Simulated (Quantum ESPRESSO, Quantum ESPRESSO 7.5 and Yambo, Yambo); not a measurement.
## Beyond one shot: AgBr (Bromargyrite)

How far does self-consistency move the gap of AgBr (Bromargyrite)?

Calculated with Quantum ESPRESSO 7.5 and Yambo 5.3.0; PBE and many-body steps on it, plane waves.

Most raw output is cut from this account.

**1. Starting point**

It takes space group Fm-3m (No. 225, cubic). The conventional cell has a = 5.774 Å, b = 5.774 Å, c = 5.774 Å, α = 90.00°, β = 90.00°, γ = 90.00°. Nearest to Ag lie 6 Br at 2.89 Å. Nearest to Br lie 6 Ag at 2.89 Å. Farther neighbours and most contacts between anions are not listed.

Coordinates:

```cif
data_structure
_symmetry_space_group_name_H-M 'P 1'
_symmetry_Int_Tables_number 1
_cell_length_a 4.0832
_cell_length_b 4.0832
_cell_length_c 4.0832
_cell_angle_alpha 60.000
_cell_angle_beta 60.000
_cell_angle_gamma 60.000
_cell_volume 48.14
loop_
_atom_site_label
_atom_site_type_symbol
_atom_site_fract_x
_atom_site_fract_y
_atom_site_fract_z
_atom_site_occupancy
Ag1 Ag 0.00000 0.00000 0.00000 1
Br2 Br 0.50000 0.50000 0.50000 1
```

The cell and positions come from the Crystallography Open Database and are kept as given unless a step says otherwise.

**2. Empty states on the mesh, 4×4×4 mesh, 127 bands**

This step: Quantum ESPRESSO 7.5; DFT, PBE, plane waves, norm-conserving pseudopotentials.

The sums over transitions need many empty states on a uniform mesh; this step solves for them.

Contents of pw.in:

```
&control
  calculation = 'nscf'
  prefix = 'x'
  outdir = 'o'
  pseudo_dir = 'pseudo'
/
&system
  ibrav = 0
  nat = 2
  ntyp = 2
  ecutwfc = 76.0
  nbnd = 127
  force_symmorphic = .true.
/
&electrons
  conv_thr = 1e-9
  electron_maxstep = 80
  diago_full_acc = .true.
  diago_thr_init = 5e-6
/
ATOMIC_SPECIES
  Ag 107.87 Ag.upf
  Br 79.904 Br.upf
CELL_PARAMETERS angstrom
  0.0000000000 2.8872500000 2.8872500000
  2.8872500000 0.0000000000 2.8872500000
  2.8872500000 2.8872500000 0.0000000000
ATOMIC_POSITIONS crystal
  Ag 0.0000000000 0.0000000000 0.0000000000
  Br 0.5000000000 0.5000000000 0.5000000000
K_POINTS automatic
  4 4 4 0 0 0
```

Run with:

```sh
$ OMP_NUM_THREADS=1 mpirun -n 4 pw.x -nk 4 -in pw.in > pw.out
```

The job ended after 8.4 s (4 MPI ranks of Arm Neoverse V1, shared host; peak memory 0.35 GiB).

Numbers from this step:

```
gap                                                           : 0.6765 eV
k of the valence top                                          : 0, 0, -0.5
k of the conduction bottom                                    : 0, 0, 0
least direct gap                                              : 2.544 eV
k points computed                                             : 8
lowest point of the top converged band, above the valence top : 89.1805 eV
```

On this mesh the gap is 0.676 eV.

The density comes from a self-consistent run that is not shown.

**3. Conversion and set-up**

This step: Yambo 5.3.0; conversion and set-up on PBE, plane waves, norm-conserving pseudopotentials.

The states are converted to the many-body program's format and the q mesh is built.

Run with:

```sh
$ (cd o/x.save; p2y > p2y.log; mv SAVE ../..); yambo > setup.log
```

**4. G0W0**

G0W0 replaces the xc potential by the self-energy, built once from these orbitals. Only a window of levels is corrected, while the sums run over the empty bands that the input names.

This step: G0W0 on PBE, plane waves, norm-conserving pseudopotentials.

Contents of gw1.in:

```
HF_and_locXC
gw0
dyson
ppa
em1d
rim_cut
RandQpts= 1000000
RandGvec= 1 RL
EXXRLvcs= 76 Ry
VXCRLvcs= 304 Ry
Chimod= "HARTREE"
% BndsRnXp
 1 | 127 |
%
NGsBlkXp= 14.5 Ry
% LongDrXp
 1 | 1 | 1 |
%
% GbndRnge
 1 | 127 |
%
DysSolver= "n"
ExtendOut
PPAPntXp= 27.21138 eV
% QPkrange
 3 | 3 | 17 | 20 |
 1 | 1 | 17 | 20 |
%
```

Run with:

```sh
$ OMP_NUM_THREADS=1 mpirun -n 4 yambo -F gw1.in -J gw1 -C gw1 > gw1.log
```

This step gave:

| Item | Value |
| --- | --- |
| G0W0 gap on the points computed | 2.043 eV |
| starting gap on the mesh | 0.6765 eV |
| k of the valence top | 0, 0, -0.5 |
| k of the conduction bottom | 0, 0, 0 |
| least direct G0W0 gap on the computed points | 4.433 eV |
| Z at the valence top | 0.8019 |
| Z at the conduction bottom | 0.8281 |

The gap on the mesh goes from 0.68 eV to 2.04 eV, a correction of +1.37 eV.

**5. evGW0, cycle 1**

This step: evGW0 on PBE, plane waves, norm-conserving pseudopotentials.

gw3.in, as its differences from gw1.in of step 4:

```diff
@@ -25,4 +25,4 @@
 % QPkrange
- 3 | 3 | 17 | 20 |
- 1 | 1 | 17 | 20 |
+ 1 | 8 | 11 | 22 |
 %
+GfnQPdb= "E < ./gw2/ndb.QP"
```

Run with:

```sh
$ OMP_NUM_THREADS=1 mpirun -n 4 yambo -F gw3.in -J gw3,gw1_W -C gw3 > gw3.log
```

This step gave:

* quasiparticle gap on the mesh: 2.193 eV
* gap of the density functional on the mesh: 0.6765 eV
* k of the valence top: 0, 0, -0.5
* k of the conduction bottom: 0, 0, 0
* least direct quasiparticle gap on the computed points: 4.618 eV
* Z at the valence top: 0.8043
* Z at the conduction bottom: 0.8402

Against G0W0 in Yambo (4×4×4 mesh, 127 bands, screening to 197.3 eV, Godby-Needs plasmon pole), the gap moves by +0.150 eV.

The program's own table gives 2.411 eV, which is too large where the input levels are shifted: this version takes Σc at the unshifted level E₀, yet steps from the shifted one. The value above is the Newton step from E₀, E₀ + Z(Σc + Σx − Vxc), rebuilt from the printed columns.

**6. evGW0, cycle 2**

The corrected levels of the last cycle go back in.

gw4.in, as its differences from gw3.in of step 5:

```diff
@@ -27,2 +27,2 @@
 %
-GfnQPdb= "E < ./gw2/ndb.QP"
+GfnQPdb= "E < ./gw3_fix/ndb.QP"
```

Run with:

```sh
$ OMP_NUM_THREADS=1 mpirun -n 4 yambo -F gw4.in -J gw4,gw1_W -C gw4 > gw4.log
```

This step gave:

```yaml
quasiparticle_gap_on_the_mesh: 2.211 eV
gap_of_the_density_functional_on_the_mesh: 0.6765 eV
k_of_the_valence_top: 0, 0, -0.5
k_of_the_conduction_bottom: 0, 0, 0
least_direct_quasiparticle_gap_on_the_computed_points: 4.638 eV
```

Against the cycle before, the gap moves by +0.018 eV.

The program's own table gives 2.451 eV, which is too large where the input levels are shifted: this version takes Σc at the unshifted level E₀, yet steps from the shifted one. The value above is the Newton step from E₀, E₀ + Z(Σc + Σx − Vxc), rebuilt from the printed columns.

**7. evGW0, cycle 3**

gw5.in, as its differences from gw4.in of step 6:

```diff
@@ -27,2 +27,2 @@
 %
-GfnQPdb= "E < ./gw3_fix/ndb.QP"
+GfnQPdb= "E < ./gw4_fix/ndb.QP"
```

Run with:

```sh
$ OMP_NUM_THREADS=1 mpirun -n 4 yambo -F gw5.in -J gw5,gw1_W -C gw5 > gw5.log
```

Numbers from this step:

```yaml
quasiparticle_gap_on_the_mesh: 2.214 eV
gap_of_the_density_functional_on_the_mesh: 0.6765 eV
k_of_the_valence_top: 0, 0, -0.5
k_of_the_conduction_bottom: 0, 0, 0
least_direct_quasiparticle_gap_on_the_computed_points: 4.641 eV
```

Against the cycle before, the gap moves by +0.002 eV.

The program's own table gives 2.456 eV, which is too large where the input levels are shifted: this version takes Σc at the unshifted level E₀, yet steps from the shifted one. The value above is the Newton step from E₀, E₀ + Z(Σc + Σx − Vxc), rebuilt from the printed columns.

**8. evGW, cycle 1**

This step: evGW on PBE, plane waves, norm-conserving pseudopotentials.

gw6.in, as its differences from gw5.in of step 7:

```diff
@@ -27,2 +27,3 @@
 %
-GfnQPdb= "E < ./gw4_fix/ndb.QP"
+GfnQPdb= "E < ./gw2/ndb.QP"
+XfnQPdb= "E < ./gw2/ndb.QP"
```

Run with:

```sh
$ OMP_NUM_THREADS=1 mpirun -n 4 yambo -F gw6.in -J gw6 -C gw6 > gw6.log
```

Numbers from this step:

```
quasiparticle gap on the mesh                         : 2.458 eV
gap of the density functional on the mesh             : 0.6765 eV
k of the valence top                                  : 0, 0, -0.5
k of the conduction bottom                            : 0, 0, 0
least direct quasiparticle gap on the computed points : 4.882 eV
```

Against G0W0 in Yambo (4×4×4 mesh, 127 bands, screening to 197.3 eV, Godby-Needs plasmon pole), the gap moves by +0.415 eV.

The program's own table gives 2.657 eV, which is too large where the input levels are shifted: this version takes Σc at the unshifted level E₀, yet steps from the shifted one. The value above is the Newton step from E₀, E₀ + Z(Σc + Σx − Vxc), rebuilt from the printed columns.

**9. evGW, cycle 2**

gw7.in, as its differences from gw6.in of step 8:

```diff
@@ -27,3 +27,3 @@
 %
-GfnQPdb= "E < ./gw2/ndb.QP"
-XfnQPdb= "E < ./gw2/ndb.QP"
+GfnQPdb= "E < ./gw6_fix/ndb.QP"
+XfnQPdb= "E < ./gw6_fix/ndb.QP"
```

Run with:

```sh
$ OMP_NUM_THREADS=1 mpirun -n 4 yambo -F gw7.in -J gw7 -C gw7 > gw7.log
```

Numbers from this step:

- quasiparticle gap on the mesh: 2.592 eV
- gap of the density functional on the mesh: 0.6765 eV
- k of the valence top: 0, 0, -0.5
- k of the conduction bottom: 0, 0, 0
- least direct quasiparticle gap on the computed points: 5.015 eV

Against the cycle before, the gap moves by +0.135 eV.

The program's own table gives 2.839 eV, which is too large where the input levels are shifted: this version takes Σc at the unshifted level E₀, yet steps from the shifted one. The value above is the Newton step from E₀, E₀ + Z(Σc + Σx − Vxc), rebuilt from the printed columns.

**10. evGW, cycle 3**

gw8.in, as its differences from gw7.in of step 9:

```diff
@@ -27,3 +27,3 @@
 %
-GfnQPdb= "E < ./gw6_fix/ndb.QP"
-XfnQPdb= "E < ./gw6_fix/ndb.QP"
+GfnQPdb= "E < ./gw7_fix/ndb.QP"
+XfnQPdb= "E < ./gw7_fix/ndb.QP"
```

Run with:

```sh
$ OMP_NUM_THREADS=1 mpirun -n 4 yambo -F gw8.in -J gw8 -C gw8 > gw8.log
```

This step gave:

| Quantity | Value |
| --- | --- |
| quasiparticle gap on the mesh | 2.636 eV |
| gap of the density functional on the mesh | 0.6765 eV |
| k of the valence top | 0, 0, -0.5 |
| k of the conduction bottom | 0, 0, 0 |
| least direct quasiparticle gap on the computed points | 5.055 eV |

Against the cycle before, the gap moves by +0.044 eV.

The program's own table gives 2.897 eV, which is too large where the input levels are shifted: this version takes Σc at the unshifted level E₀, yet steps from the shifted one. The value above is the Newton step from E₀, E₀ + Z(Σc + Σx − Vxc), rebuilt from the printed columns.

**11. evGW, cycle 4**

gw9.in, as its differences from gw8.in of step 10:

```diff
@@ -27,3 +27,3 @@
 %
-GfnQPdb= "E < ./gw7_fix/ndb.QP"
-XfnQPdb= "E < ./gw7_fix/ndb.QP"
+GfnQPdb= "E < ./gw8_fix/ndb.QP"
+XfnQPdb= "E < ./gw8_fix/ndb.QP"
```

Run with:

```sh
$ OMP_NUM_THREADS=1 mpirun -n 4 yambo -F gw9.in -J gw9 -C gw9 > gw9.log
```

Numbers from this step:

| Item | Value |
| --- | --- |
| quasiparticle gap on the mesh | 2.649 eV |
| gap of the density functional on the mesh | 0.6765 eV |
| k of the valence top | 0, 0, -0.5 |
| k of the conduction bottom | 0, 0, 0 |
| least direct quasiparticle gap on the computed points | 5.068 eV |

Against the cycle before, the gap moves by +0.013 eV.

The program's own table gives 2.915 eV, which is too large where the input levels are shifted: this version takes Σc at the unshifted level E₀, yet steps from the shifted one. The value above is the Newton step from E₀, E₀ + Z(Σc + Σx − Vxc), rebuilt from the printed columns.

**12. evGW, cycle 5**

gw10.in, as its differences from gw9.in of step 11:

```diff
@@ -27,3 +27,3 @@
 %
-GfnQPdb= "E < ./gw8_fix/ndb.QP"
-XfnQPdb= "E < ./gw8_fix/ndb.QP"
+GfnQPdb= "E < ./gw9_fix/ndb.QP"
+XfnQPdb= "E < ./gw9_fix/ndb.QP"
```

Run with:

```sh
$ OMP_NUM_THREADS=1 mpirun -n 4 yambo -F gw10.in -J gw10 -C gw10 > gw10.log
```

This step gave:

* quasiparticle gap on the mesh: 2.654 eV
* gap of the density functional on the mesh: 0.6765 eV
* k of the valence top: 0, 0, -0.5
* k of the conduction bottom: 0, 0, 0
* least direct quasiparticle gap on the computed points: 5.072 eV

Against the cycle before, the gap moves by +0.004 eV.

The program's own table gives 2.921 eV, which is too large where the input levels are shifted: this version takes Σc at the unshifted level E₀, yet steps from the shifted one. The value above is the Newton step from E₀, E₀ + Z(Σc + Σx − Vxc), rebuilt from the printed columns.

**13. The runs together**

```csv
run,mesh,bands,screening cutoff (eV),DFT gap (eV),gap on the mesh (eV),direct (eV)
G0W0,4×4×4,127,197.3,0.676,2.043,4.433
"evGW0, cycle 1",4×4×4,127,197.3,0.676,2.193,4.618
"evGW0, cycle 2",4×4×4,127,197.3,0.676,2.211,4.638
"evGW0, cycle 3",4×4×4,127,197.3,0.676,2.214,4.641
"evGW, cycle 1",4×4×4,127,197.3,0.676,2.458,4.882
"evGW, cycle 2",4×4×4,127,197.3,0.676,2.592,5.015
"evGW, cycle 3",4×4×4,127,197.3,0.676,2.636,5.055
"evGW, cycle 4",4×4×4,127,197.3,0.676,2.649,5.068
"evGW, cycle 5",4×4×4,127,197.3,0.676,2.654,5.072
```

**14. Results**

```json
{
 "G0W0": "2.043 eV",
 "evGW0, cycle 1": "2.193 eV",
 "evGW0, cycle 2": "2.211 eV",
 "evGW0, cycle 3": "2.214 eV",
 "evGW, cycle 1": "2.458 eV",
 "evGW, cycle 2": "2.592 eV",
 "evGW, cycle 3": "2.636 eV",
 "evGW, cycle 4": "2.649 eV",
 "evGW, cycle 5": "2.654 eV",
 "known limits": "not at the basis limit; d shell near the gap, gap tends to lie low; no spin-orbit coupling; coarse k mesh"
}
```

evGW0 ends at 2.21 eV, +0.17 eV from G0W0, after 3 cycles; the last moved the gap by 0.002 eV. evGW ends at 2.65 eV, +0.61 eV from G0W0, after 5 cycles; the last moved the gap by 0.004 eV. Bands and cutoff are finite, so the gap is not at the basis limit. The miss can reach some tenths of an eV and take either sign; the mesh is an error of its own. The 4×4×4 mesh is coarse for this cell, which bears on the long-range parts of exchange and screening. A d shell, filled or nearly so, lies near the gap. One-shot GW converges very slowly in bands there, not always from below, and on a semilocal start the gap tends to come out low; starts rich in exact exchange can overshoot instead. The many-body steps are scalar-relativistic: spin-orbit coupling is not in them.

[Paths, hosts, dates, memory and timing lines, banners, echoed tables and standing remarks are left out of the program output.]

[Logs are printed without paths, hosts, clocks, repeated set-up lines and the standing remarks that a program may print on its own settings, such as how far it seeks lower states.]

[Runs of the session that timed out or met a known fault of the program may be left out.]

[Hosts, paths, dates, database ids (printed as entryN), source tags and the programs' standing remarks are cut or masked in the printed files.]
